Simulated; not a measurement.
## Moving the knobs of a GW run on NaNbO3 (Lueshite)

Aim: change settings of a G0W0 run on NaNbO3 (Lueshite) and see what moves.

Main program and level: unnamed code; G0W0 on LDA, plane waves, PAW.

The database entry behind the starting cell is an old determination (1925), so it need not match the best structure at ambient conditions.

## Step 1: The starting structure

Symmetry: Pm-3m, No. 221, cubic system. The conventional cell has a = 3.906 Å, b = 3.906 Å, c = 3.906 Å, α = 90.00°, β = 90.00°, γ = 90.00°. Nearest to Na lie 12 O at 2.76 Å. Nearest to Nb lie 6 O at 1.95 Å. Nearest to O lie 2 Nb at 1.95 Å and 4 Na at 2.76 Å. Farther neighbours and most contacts between anions are not listed.

The cell and positions come from the Crystallography Open Database and are kept as given unless a step says otherwise. The default PAW set here is soft_1. Its files were made with PBE; for other functionals the partial waves and projectors stay those of PBE.

## Step 2: The base run: 4×4×4 mesh, 219 empty bands, screening to 138 eV

Now the one-shot GW correction: screening in the RPA, then the self-energy of the levels asked for.

Input file input.yaml:

```yaml
crystal:
  lattice:
    - [3.906, 0.0, 0.0]
    - [0.0, 3.906, 0.0]
    - [0.0, 0.0, 3.906]
  atoms:
    - { symbol: Na, position: [0.0, 0.0, 0.0] }
    - { symbol: Nb, position: [0.5, 0.5, 0.5] }
    - { symbol: O, position: [0.5, 0.5, 0.0] }
    - { symbol: O, position: [0.0, 0.5, 0.5] }
    - { symbol: O, position: [0.5, 0.0, 0.5] }
kpoints:
  mp_grid: { grid: [4, 4, 4] }
hamiltonian:
  xc: lda
  pseudopotentials: { kind: paw, paw: { folder: "./paw" } }
scf:
  occupations: { method: fixed }
gw:
  n_empty_bands: 219
  ecut_chi: 138
  qp_bands: [v2, c2]
  qp_kpoints: band_edges
  screening: { model: contour_deformation }
```

Run with:

```bash
$ dft run input.yaml --threads 3 --pin off --max-ram 92160MiB --backend cuda --events-out ev --progress --plain --runs-dir out --devices 1 --max-vram 13GiB
```

Numbers of over 12 decimals in the logs are rounded to 6 here.

Log:

```text
Warning: <dir> the record states the generating functional pbe (its physics header spells it `PBE`), which answers neither for hamiltonian.xc's functional nor for the lda family's — results may be inconsistent (PPs are generated against a specific XC)
Warning: <dir> the record states the generating functional pbe (its physics header spells it `PBE`), which answers neither for hamiltonian.xc's functional nor for the lda family's — results may be inconsistent (PPs are generated against a specific XC)
Warning: <dir> the record states the generating functional pbe (its physics header spells it `PBE`), which answers neither for hamiltonian.xc's functional nor for the lda family's — results may be inconsistent (PPs are generated against a specific XC)
GPUs: using 1 of 1 available (devices: 1).
Engine: dft, x86_64-unknown-linux-gnu
Pseudopotentials: kind: paw
Pseudopotential: Na, paw, valence charge 9, recommended cutoff 420 eV (normal), <dir>
Pseudopotential: Nb, paw, valence charge 13, recommended cutoff 420 eV (normal), <dir>
Pseudopotential: O, paw, valence charge 6, recommended cutoff 420 eV (normal), <dir>
Functional definition: SPW92
  exchange = slater_x
  correlation = pw_c
device memory: the entry about to start is reckoned to put 0.6 GiB on a device that reports 74.0 GiB free (of which the cap on the GPU budget leaves the run 13.0 GiB)
GPU FFT provider: cuFFT
GPU libraries: cuBLAS 13.8.2, cuFFT 12.4.0, cuSOLVER 12.3.4
Crystal: 5 atoms, lattice volume = 59.593 Å³
Basis set: ecut = 420 eV, 1189 PW (Γ)
Bands: 25, of which v1, the nominal top of the filled ones, is band 20 counted from 1 (19 counted from 0)
Symmetry: 48 space group operations
Space group: Pm-3m (ITA 221), of the structure as read, at distance tolerance 3.9e-5 Å
k-points: 10 of 64
Non-local potential: Na, projectors of the file, l = 0: 3, l = 1: 2, l = 2: 1
Non-local potential: Nb, projectors of the file, l = 0: 3, l = 1: 2, l = 2: 2, l = 3: 1
Non-local potential: O, projectors of the file, l = 0: 2, l = 1: 2, l = 2: 1
PAW form: soft (Blöchl's): semilocal exchange-correlation on the pseudo side does not see the compensation charge
PAW frozen core: Na, regenerated for the run's functional, and the local potential with it (the file was generated under x = pbe(κ = 0.804, μ = 0.219515), c = pbe(β = 0.066725))
PAW frozen core: Nb, regenerated for the run's functional, and the local potential with it (the file was generated under x = pbe(κ = 0.804, μ = 0.219515), c = pbe(β = 0.066725))
PAW frozen core: O, regenerated for the run's functional, and the local potential with it (the file was generated under x = pbe(κ = 0.804, μ = 0.219515), c = pbe(β = 0.066725))
PAW one-centre angular grid: Na, 110 points (default); XC on 64 Gauss nodes
[...]
E_vxc        = -520.773924  (∫ρ·V_xc dr)
  E_paw        = -3701.627009  (= ΣΔE_a)
  E_vpaw       = -350.653598  (= ΣTr[D̂ρ^β])
  E_aug_tail   = 0.002346  (compensation charges beyond the density's cutoff)
  E_ewald      = -2880.783380
  E_core_change = 0.857348  (= ΣΔE_core)
  E_smearing   = -0.000000  (= −TS)
  E_closure    = -0.000000  (closes the sum)
  Σ components = -7580.142423   (vs F -7580.142423, Δ=0.00e0)
--- Band table (eV; the first three rows and the last of 10) ---
  k-point 0: bands = [... 16 lower, 6.2251, 6.6552, 6.6552, 6.6552, 9.0604, 9.0604, 9.0604, 12.1217, ... 1 higher]
  k-point 1: bands = [... 16 lower, 5.5558, 6.0184, 6.5693, 6.5693, 9.1034, 10.6263, 10.6263, 13.1609, ... 1 higher]
  k-point 2: bands = [... 16 lower, 5.2949, 5.8240, 6.5635, 6.5635, 9.1473, 11.9582, 11.9582, 13.5650, ... 1 higher]
  k-point 9: bands = [... 16 lower, 2.7865, 7.4041, 7.4041, 7.4041, 13.2404, 13.2404, 13.2404, 14.5809, ... 1 higher]
--- G₀W₀: contour deformation, 7 samples at zero and on the imaginary axis and 2 off it, 64 q-points, 219 empty bands' worth ---
  eigenvalues of the whole cell's RPA ε∞ on this k-mesh (on a slab, of 1 + 4πα/V) = 6.7911, 6.7911, 6.7911; static W/v taken at q = 0 is 0.147252
  bands read: the sum over 239 bands ends inside a degenerate multiplet in 3 slots, whose members it reads at an even weight; the widest, k=0: bands 239 to 241 (counted from 1) at 1/3 each
  gw.qp_kpoints: band_edges: 7 of 10 stored k-points solved, in 1 pass; an edge of the gap read off the rows below is read off those points alone
    valence top: of the k-points left out ik 4 came nearest to being solved in a further pass, in band 20 (counted from 1, as in the quasiparticle table): it holds the edge there only if its correction is more favourable than any solved in that band by at least 0.598 eV; those differ by 0.041 eV
    conduction bottom: of the k-points left out ik 3 came nearest to being solved in a further pass, in band 21 (counted from 1, as in the quasiparticle table): it holds the edge there only if its correction is more favourable than any solved in that band by at least 1.514 eV; those differ by 0.070 eV
    ik  band        ε_KS         Σx   Σc(E_QP)       V_xc       Z   E_QP_lin       E_QP  E_QP is
     0    19      6.6552   -26.8773     4.5880   -22.0087  0.7245     6.3729     6.3746  root
     0    20      6.6552   -26.8773     4.5880   -22.0087  0.7245     6.3729     6.3746  root
     0    21      9.0604   -12.6827    -5.0068   -18.7448  0.7733    10.1364    10.1156  root
     0    22      9.0604   -12.6827    -5.0068   -18.7448  0.7733    10.1364    10.1156  root
     1    19      6.5693   -26.6779     4.5970   -21.7924  0.7219     6.2790     6.2808  root
     1    20      6.5693   -26.6779     4.5970   -21.7924  0.7219     6.2790     6.2808  root
     1    21      9.1034   -12.7379    -5.0394   -18.8388  0.7725    10.1861    10.1649  root
     1    22     10.6263   -14.4575    -4.8719   -20.3951  0.7461    11.7180    11.6921  root
[...]
9    19      7.4041   -26.0674     4.5693   -21.2481  0.7135     7.1528     7.1541  root
     9    20      7.4041   -26.0674     4.5693   -21.2481  0.7135     7.1528     7.1541  root
     9    21     13.2404   -14.5867    -6.5905   -22.3024  0.6921    14.4071    14.3657  root
     9    22     13.2404   -14.5867    -6.5905   -22.3024  0.6921    14.4071    14.3657  root
[key lines of the parts left out:]
SCF converged after 8 iterations
Free energy (F): -7580.142423 eV
Fermi energy:    7.404101 eV
```

It took 17 s on 1 × NVIDIA H100 80GB HBM3 (shared by 6 runs) with 3 threads of AMD EPYC 7R13 (Zen 3), shared host; peak memory 1.2 GiB; 6.9 s of CPU time.

This step gave:

* bands summed: 239
* RPA ε∞ on this mesh (eigenvalues): 6.791, 6.791, 6.791
* plane waves in the screening matrix: 203
* q-points in the mesh: 64
* G0W0 gap on the mesh: 2.961 eV
* k of the valence top: -0.5, -0.5, -0.5
* k of the conduction bottom: 0, 0, 0
* starting gap on the mesh: 1.656 eV
* Z at the valence top: 0.7135
* Z at the conduction bottom: 0.7733
* least direct G0W0 gap on the computed points: 3.741 eV

The gap on the mesh goes from 1.66 eV to 2.96 eV, a correction of +1.31 eV. Between the two edge states, bare exchange in place of the xc potential would open the gap by 10.88 eV, and correlation takes back 9.58 eV.

## Step 3: Variant: accuracy level

Edit input.yaml of step 2 so:

```diff
@@ -19,4 +19,4 @@
 gw:
-  n_empty_bands: 219
-  ecut_chi: 138
+  n_empty_bands: 135
+  ecut_chi: 100
   qp_bands: [v2, c2]
@@ -24 +24,2 @@
   screening: { model: contour_deformation }
+accuracy: low
```

Log:

```text
[...]
settings of this run that can trade accuracy for cost: accuracy: low. Do not mix this run's numbers with those of runs without the same settings; the input reference describes each key
GPUs: using 1 of 1 available (devices: 1).
[...]
GPU FFT provider: cuFFT
GPU libraries: cuBLAS 13.8.2, cuFFT 12.4.0, cuSOLVER 12.3.4
Crystal: 5 atoms, lattice volume = 59.593 Å³
Basis set: ecut = 420 eV, 1189 PW (Γ)
Bands: 25, of which v1, the nominal top of the filled ones, is band 20 counted from 1 (19 counted from 0)
[... 1 set-up line as in the run before ...]
[...]
k-points: 10 of 64
[...]
GPU buffer pool allocated for 19683 grid points (all kernels)
[...]
SCF iter   1: F=—  HF=-7581.353347 eV  |F-HF|=—  |Δ(HF+E_count)|=         —  Δρ=8.70e-2  dr2=4.10e0  ethr=3.10e-3  ⟨swp⟩=4.1  Hψ=1023  notcnv=0  defer=18
[...]
SCF iter   8: F=-7580.142423 eV  HF=-7580.142423 eV  |F-HF|=1.25e-8  |Δ(HF+E_count)|=   4.17e-7  Δρ=5.36e-6  dr2=2.39e-8  ethr=2.50e-10  ⟨swp⟩=8.4  Hψ=849  notcnv=0
SCF 1 converged in 8 iterations: F = -7580.142423 eV  dr2 = 2.39e-8
[...]
NSCF: frozen V_eff on 10 k-points, pencils in batches of 32, up to order 100
[...]
NSCF: frozen V_eff on 10 k-points
G₀W₀ screening: q 1/10
[... further progress lines ...]
SCF converged after 8 iterations
Free energy (F): -7580.142423 eV
[...]
Internal energy: -7580.142423 eV  (E = F + TS)
E sigma→0 (E₀):  -7580.142423 eV
Fermi energy:    7.404101 eV
[...]
--- Band table (eV; the first three rows and the last of 10) ---
  k-point 0: bands = [... 16 lower, 6.2251, 6.6552, 6.6552, 6.6552, 9.0604, 9.0604, 9.0604, 12.1217, ... 1 higher]
  k-point 1: bands = [... 16 lower, 5.5558, 6.0184, 6.5693, 6.5693, 9.1034, 10.6263, 10.6263, 13.1609, ... 1 higher]
  k-point 2: bands = [... 16 lower, 5.2949, 5.8240, 6.5635, 6.5635, 9.1473, 11.9582, 11.9582, 13.5650, ... 1 higher]
  k-point 9: bands = [... 16 lower, 2.7865, 7.4041, 7.4041, 7.4041, 13.2404, 13.2404, 13.2404, 14.5809, ... 1 higher]
[...]
0    19      6.6552   -26.8773     4.7479   -22.0087  0.7270     6.5342     6.5345  root
     0    20      6.6552   -26.8773     4.7479   -22.0087  0.7270     6.5342     6.5345  root
     0    21      9.0604   -12.6827    -4.8869   -18.7448  0.7751    10.2622    10.2355  root
     0    22      9.0604   -12.6827    -4.8869   -18.7448  0.7751    10.2622    10.2355  root
     1    19      6.5693   -26.6779     4.7534   -21.7924  0.7245     6.4368     6.4372  root
     1    20      6.5693   -26.6779     4.7534   -21.7924  0.7245     6.4368     6.4372  root
     1    21      9.1034   -12.7379    -4.9188   -18.8388  0.7743    10.3128    10.2855  root
     1    22     10.6263   -14.4575    -4.7292   -20.3951  0.7492    11.8691    11.8347  root
[...]
9    19      7.4041   -26.0674     4.7187   -21.2481  0.7169     7.3033     7.3035  root
     9    20      7.4041   -26.0674     4.7187   -21.2481  0.7169     7.3033     7.3035  root
     9    21     13.2404   -14.5867    -6.4352   -22.3024  0.6959    14.5815    14.5209  root
     9    22     13.2404   -14.5867    -6.4352   -22.3024  0.6959    14.5815    14.5209  root
```

It took 15 s on 1 × NVIDIA H100 80GB HBM3 (shared by 6 runs) with 3 threads; peak memory 1.1 GiB.

The G0W0 gap on the mesh is 2.932 eV.

Against the base:

| setting | base | variant |
| --- | --- | --- |
| empty bands | 219 | 135 |
| screening cutoff (eV) | 138 | 100 |
| accuracy | - | low |

| quantity | variant | base |
| --- | --- | --- |
| starting gap on the mesh | 1.656 | 1.656 |
| G0W0 gap on the mesh | 2.932 | 2.961 |
| least direct G0W0 gap on the computed points | 3.701 | 3.741 |
| Z at the valence top | 0.717 | 0.714 |
| Z at the conduction bottom | 0.775 | 0.773 |

## Step 4: Summary of results

```
base           : 2.96 eV, 17 s
accuracy level : 2.93 eV, 15 s
```

What this shows: Accuracy level: the gap moves by −0.03 eV. The variant differs from the base in empty bands, screening cutoff and accuracy together, so the change can't be laid to one of them. All runs here use a coarse mesh and modest cutoffs; they test settings and are not final values. The 4×4×4 mesh is coarse for this cell (its supercell is 16 Å along the shortest edge). The RPA ε∞ on it, from the LDA start, is 6.79; such meshes misread the long-range screening, most where the gap is narrow. This is the ideal cubic cell; many perovskites, halides above all, are cubic only on average, and local tilts or off-centring can widen the gap. The many-body steps are scalar-relativistic: spin-orbit coupling is not in them.

[Paths, hosts, dates, memory and timing lines, banners, echoed tables and standing remarks are left out of the program output.]

[Logs are printed without paths, hosts, clocks, repeated set-up lines and the standing remarks that a program may print on its own settings, such as how far it seeks lower states.]

[Runs of the session that timed out or met a known fault of the program may be left out.]

[Cells called generated may have been cut or substituted from an entry of the Crystallography Open Database or the Materials Project.]

[Hosts, paths, dates, database ids (printed as entryN), source tags and the programs' standing remarks are cut or masked in the printed files.]
